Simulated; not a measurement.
# O_F (0) in a 72-atom cell of MgF2 (P4_2/mnm), part 2 of 2

Aim: the structure, spin and electronic states of O_F in MgF2 (P4_2/mnm) with charge 0. The model is a cell of 72 host atoms with 1 F taken out and 1 O put in.

Plane-wave PAW DFT, PBEsol; relaxation and single points of a defect supercell.

So far: Set-up; Relaxing the atoms, PBEsol.

**3. Single point**

Level of this step: plane-wave PAW DFT, PBEsol; single point of a neutral defect supercell on the structure relaxed with PBEsol; PAW set soft_1.

Defect states can disperse in a cell of this size, so the energy is taken again at a 2×2×2 shifted mesh, on the relaxed structure. This run also reports how far each state near the gap is spread, and the spin density at the nuclei.

The sampling is now a 2×2×2 shifted mesh.

q0_M1.point/input.yaml

```yaml
crystal:
  checkpoint: "../q0_M1.relax.run"
  host: checkpoint
basis:
  ecutwfc: 420
  xc_grid: 2
hamiltonian:
  xc: pbesol
  pseudopotentials: { kind: paw, paw: { folder: soft_1 }, xc_functional: pbe }
kpoints:
  mp_grid: { grid: [2, 2, 2], shift: [0.5, 0.5, 0.5] }
magnetization:
  spin_polarized: true
  initial_magnetization: 1
  spin_locking: { lock_magnetization: hard }
scf:
  occupations: { method: fermi_dirac, width: 0.01 }
  max_iter: 100
output:
  forces: true
  eigenvalues: true
  charged_corrections:
    epsilon: [2.03, 2.03, 2.06]
    static_epsilon: [5.73, 5.73, 4.84]
    defect_position: [0.401731, 0.598269, 0.5]
  eigenstates: { localisation: true }
  populations: true
  efg: {}
checkpoint:
  read: "../q0_M1.relax.run"
  write: "../q0_M1.point.run"
  compress: false
  write_wavefunctions: false
  write_every: 100000
```

Run with:

```
$ dft run input.yaml --threads 4 --pin off --max-ram 15073MiB --backend cpu --events-out ev --progress --plain --runs-dir out
```

Numbers of over 12 decimals in the logs are rounded to 6 here.

The log of the run:

```text
[...]
crystal.checkpoint: the structure is that of <dir>, a `relax` run, at its step 4: its result, under pbesol at a charge of 0 e; 72 atoms read, 0 with a starting moment; crystal.structure_sha256 for this input is
[...]
Crystal: 72 atoms, lattice volume = 791.292 Å³
Basis set: ecut = 420 eV, 15483 PW (Γ), exchange–correlation on 128×128×128 points (8 copies of the dense FFT grid, shifted against one another)
Bands: 360, of which v1, the nominal top of the filled ones, is band 288 counted from 1 (287 counted from 0)
Symmetry: 1 space group operations
[...]
k-points: 4 of 8 (time reversal used)
[...]
Stability of the state it starts from, as read at its close in the collinear treatment: not read negative (Ritz values of 1 − χ₀K, real part plus size of imaginary part, from 0.98 to 1.3, by its mixing steps under no symmetry); [...]
Starting moments: Σ|m| = 1 μB on 72 of 72 sites; this step starts from the density that it was given
[...]
iter 1 solved again at ethr=2.92e-8 eV; its pass at ethr=3.10e-3 eV (dr2=1.68e-4 eV) is discarded
[...]
SCF iter   5: F=-84187.352174 eV  HF=-84187.352174 eV  |F-HF|=4.95e-10  |Δ(HF+E_count)|=   1.37e-8  Δρ=2.21e-7 (↑2.06e-7 ↓2.21e-7)  dr2=9.44e-10  dr2_m=2.59e-11  M=1.000 μB ∫|m|=1.069 μB  ethr=2.39e-12  ⟨swp⟩=3.0  Hψ=6368  notcnv=0
SCF 1 converged in 5 iterations: F = -84187.352174 eV  dr2 = 9.44e-10
[...]
SCF converged after 5 iterations
Magnetization: 1.0000 μB (288.0000 up, 287.0000 down)
Absolute magnetization: 1.0676 μB (∫|ρ↑−ρ↓|, with the PAW one-centre terms)
[...]
Per-site moments (μB) at R_I (Å): [(7.302274721042372e-5, 0.820508), (-1.181022334519817e-6, 0.821518), (3.815504228574176e-5, 0.821301), [... 69 left out ...]
Free energy (F): -84187.352174 eV
[...]
Internal energy: -84187.352174 eV  (E = F + TS)
E sigma→0 (E₀):  -84187.352174 eV
Fermi energy:    3.675591 (↑ 6.099581, ↓ 3.675591) eV
[...]
--- Forces (eV/Å), atoms counted from 1 ---
  atom   1  Mg    -0.00079852    -0.00033543     0.00105964
  atom   2  Mg    -0.00117461    -0.00002675    -0.00075077
  [... 6 atoms left out ...]
  atom   9  F      0.00035244     0.00005541     0.00052631
  [... 5 atoms left out ...]
  atom  15  F      0.00003016     0.00028709     0.00057800
  [... 9 atoms left out ...]
  atom  25  Mg     0.00211128     0.00223104     0.00031047
  [... 2 atoms left out ...]
  atom  28  O     -0.00255977     0.00166423     0.00114833
  [... 6 atoms left out ...]
  atom  35  F      0.00066611     0.00011324    -0.00003257
  [... 12 atoms left out ...]
  atom  48  F      0.00231097     0.00130831    -0.00043105
  [... 13 atoms left out ...]
  atom  62  Mg     0.00090522    -0.00125726    -0.00064052
  [... 2 atoms left out ...]
  atom  65  F      0.00164358    -0.00045909    -0.00067199
  [... 2 atoms left out ...]
  atom  68  Mg     0.00100521    -0.00141966    -0.00027692
  [... 2 atoms left out ...]
  atom  71  F     -0.00028468    -0.00019471     0.00041463
  [... 1 atom left out ...]
  max |Σ_I F_I| component: 2.72e-6 eV/Å
--- PAW observables at the nuclei: V_zz in 10²¹ V/m², potentials from the cell's mean, atoms counted from 1 ---
  [... 16 lines on atoms farther from the defect left out ...]
  atom   9  F  V_zz =    -4.941759   η = 0.3098   by run symmetry: allowed
            electrostatic potential = -735.490601 V   contact ρ = 3114.795255 e/Å³   contact ρ_s (e/Å³): all electrons +0.025440, valence +0.046878
  [... 10 lines on atoms farther from the defect left out ...]
  atom  15  F  V_zz =    -4.942090   η = 0.3098   by run symmetry: allowed
[...]
atom  25  Mg V_zz =    +1.139382   η = 0.8727   by run symmetry: allowed
[...]
atom  28  O  V_zz =   +25.671787   η = 0.0503   by run symmetry: allowed
[...]
atom  35  F  V_zz =    -4.882654   η = 0.3424   by run symmetry: allowed
[...]
atom  48  F  V_zz =    -4.631355   η = 0.2133   by run symmetry: allowed
[...]
atom  62  Mg V_zz =    -0.833314   η = 0.7048   by run symmetry: allowed
[...]
atom  65  F  V_zz =    -4.941833   η = 0.3102   by run symmetry: allowed
[...]
atom  68  Mg V_zz =    -0.832744   η = 0.7066   by run symmetry: allowed
[...]
atom  71  F  V_zz =    -4.941002   η = 0.3096   by run symmetry: allowed
[...]
--- Band table (eV; the first three rows and the last of 8) ---
[...]
[... further k-points left out ...]
--- Löwdin populations: 72 sites ---
  site symbol       q [e]    m [muB]
     0     Mg      8.3441     0.0001
     1     Mg      8.3442    -0.0000
  [... 6 atoms left out ...]
     8      F      7.7707     0.0093
  [... 5 atoms left out ...]
    14      F      7.7707     0.0093
  [... 9 atoms left out ...]
    24     Mg      8.3589    -0.0040
  [... 2 atoms left out ...]
    27      O      6.7745     0.9565
  [... 6 atoms left out ...]
    34      F      7.7731     0.0053
  [... 12 atoms left out ...]
    47      F      7.7761     0.0014
  [... 13 atoms left out ...]
    61     Mg      8.3581    -0.0041
  [... 2 atoms left out ...]
    64      F      7.7707     0.0093
  [... 2 atoms left out ...]
    67     Mg      8.3581    -0.0041
  [... 2 atoms left out ...]
    70      F      7.7707     0.0092
  [... 1 atom left out ...]
  spilling = 0.004303 (of n_electrons = 575.000000)
```

Elapsed: 2.1 min, on 4 threads of Intel Xeon Platinum 8375C at 2.90GHz (Ice Lake), shared host; peak memory 5.4 GiB.

Under PBEsol at a 2×2×2 shifted mesh the largest force component on this structure is 0.01 eV/Å.

States next to the filling edge at the first k-point, on the run's own zero (eigenstates.tsv). The participation number counts the atoms that a state is spread over, of 72; bands count from 0.

```csv
spin,band,energy (eV),occupation,participation,largest share on,share
down,281,1.871,1.00,29.8,F6,0.07
down,282,1.884,1.00,33.8,F16,0.05
down,283,1.908,1.00,28.5,F48,0.07
down,284,2.090,1.00,46.1,F21,0.03
down,285,2.825,1.00,2.0,O28,0.70
down,286,3.039,1.00,1.6,O28,0.78
down,287,4.312,0.00,1.3,O28,0.86
down,288,9.727,0.00,70.6,F40,0.02
down,289,10.937,0.00,60.1,F16,0.03
down,290,10.969,0.00,57.0,F18,0.03
down,291,11.058,0.00,63.6,F6,0.03
up,282,1.880,1.00,33.4,F3,0.05
up,283,1.905,1.00,28.5,F21,0.07
up,284,1.906,1.00,25.4,O28,0.12
up,285,2.108,1.00,46.3,O28,0.05
up,286,2.330,1.00,2.8,O28,0.59
up,287,2.485,1.00,1.9,O28,0.72
up,288,9.714,0.00,70.7,F40,0.02
up,289,10.931,0.00,59.9,F42,0.03
up,290,10.954,0.00,57.8,F18,0.03
up,291,11.042,0.00,65.4,F6,0.02
up,292,11.951,0.00,65.6,F46,0.02
```

Under PBEsol at the first k-point of a 2×2×2 shifted mesh, the highest filled state is spin down, spread over 2 of 72 atoms, and the lowest empty one, 1.27 eV above it, is spin down, spread over 1 of 72 atoms.

Valence electrons by atom (Löwdin), nearest atoms first, with the excess over far atoms of the same element, which can also hold differences between inequivalent host sites (the log counts sites from 0):

```
atom  distance from the centre (Å)  electrons  excess
 O28                          0.02      6.775       -
Mg68                          2.03      8.358   0.014
Mg62                          2.03      8.358   0.014
Mg25                          2.04      8.359   0.015
 F48                          2.62      7.776   0.000
 F15                          2.81      7.771  -0.006
  F9                          2.82      7.771  -0.006
 F71                          2.82      7.771  -0.006
```

The largest moments in the atoms' spheres: O28 0.78, F15 0.01, F9 0.01, F65 0.01, F71 0.01, F27 0.01 μB.

Isotropic hyperfine couplings from the contact spin densities (Fermi contact term with core polarisation, no dipolar part), the largest:

| atom | isotope | distance from the centre (Å) | contact spin density (e/Å³) | A (MHz) |
| --- | --- | --- | --- | --- |
| O28 | 17O | 0.02 | 0.215 | -19.3 |
| F65 | 19F | 2.82 | 0.0255 | 15.9 |
| F15 | 19F | 2.81 | 0.0254 | 15.9 |
| F9 | 19F | 2.82 | 0.0254 | 15.9 |
| F71 | 19F | 2.82 | 0.0254 | 15.8 |
| F48 | 19F | 2.62 | -0.0238 | -14.8 |
| F22 | 19F | 3.08 | -0.00755 | -4.7 |
| F34 | 19F | 3.07 | -0.00755 | -4.7 |
| Mg25 | 25Mg | 2.04 | -0.0929 | 3.8 |
| Mg62 | 25Mg | 2.03 | -0.0916 | 3.7 |

From the caveats of place-levels on the PBEsol run of this state at a 2×2×2 shifted mesh, each cut to its opening words:

- charge 0 (1 μB): flagged: stability check not made

**4. What came out**

```json
{
 "charge": "0",
 "total moment": "1.00 μB, locked in the input",
 "energy gained in the first finished relaxation of this state as set up": "0.87 eV, from the randomly displaced start",
 "largest displacement from the ideal sites": "0.05 Å",
 "neighbours of O28": "Mg 2.02, Mg 2.04, Mg 2.04, F 2.64, F 2.83, F 2.83, F 2.83, F 2.83, F 2.84, F 2.84, F 2.84, F 2.84 Å",
 "move of O28 off its site": "0.02 Å",
 "highest filled state at the first k-point": "spin down, spread over 2 of 72 atoms",
 "lowest empty state at the first k-point": "1.27 eV above it, spin down, spread over 1 of 72 atoms",
 "largest moment in an atom's sphere": "0.78 μB on O28",
 "largest contact hyperfine coupling": "-19.3 MHz (17O, O28)"
}
```

In words: At charge 0 the cell relaxes by 0.87 eV from its start (a figure that depends in part on that start) in its first finished relaxation; after the last one (PBEsol) atoms stand up to 0.05 Å from the ideal sites; at the first k-point the highest filled state is spread over 2 of 72 atoms and the lowest empty one lies 1.27 eV above it. place-levels (PBEsol) holds charge 0 at 1 μB, and puts (+1/0) at 0.06 eV and (0/−1) at 3.17 eV above the valence top, with a gap of 6.89 eV. The energy fell by 0.870 eV from the randomly displaced start; against the sites as typed, Mg25 ends farthest off, by 0.05 Å, once the mean shift is taken out. Limits: PBEsol makes the gap too small and tends to spread out bound carriers.

[Logs are printed without paths, hosts, clocks, repeated set-up lines and the standing remarks that a program may print on its own settings, such as how far it seeks lower states.]

[Hosts, paths, dates, database ids (printed as entryN), source tags and the programs' standing remarks are cut or masked in the printed files.]

[A defect's name tells the site on which it was built; relaxed atoms can leave that site.]

[For some hosts the program warned that the k-mesh of the response run may be too coarse for force constants and the static dielectric constant; such warnings are not shown here.]
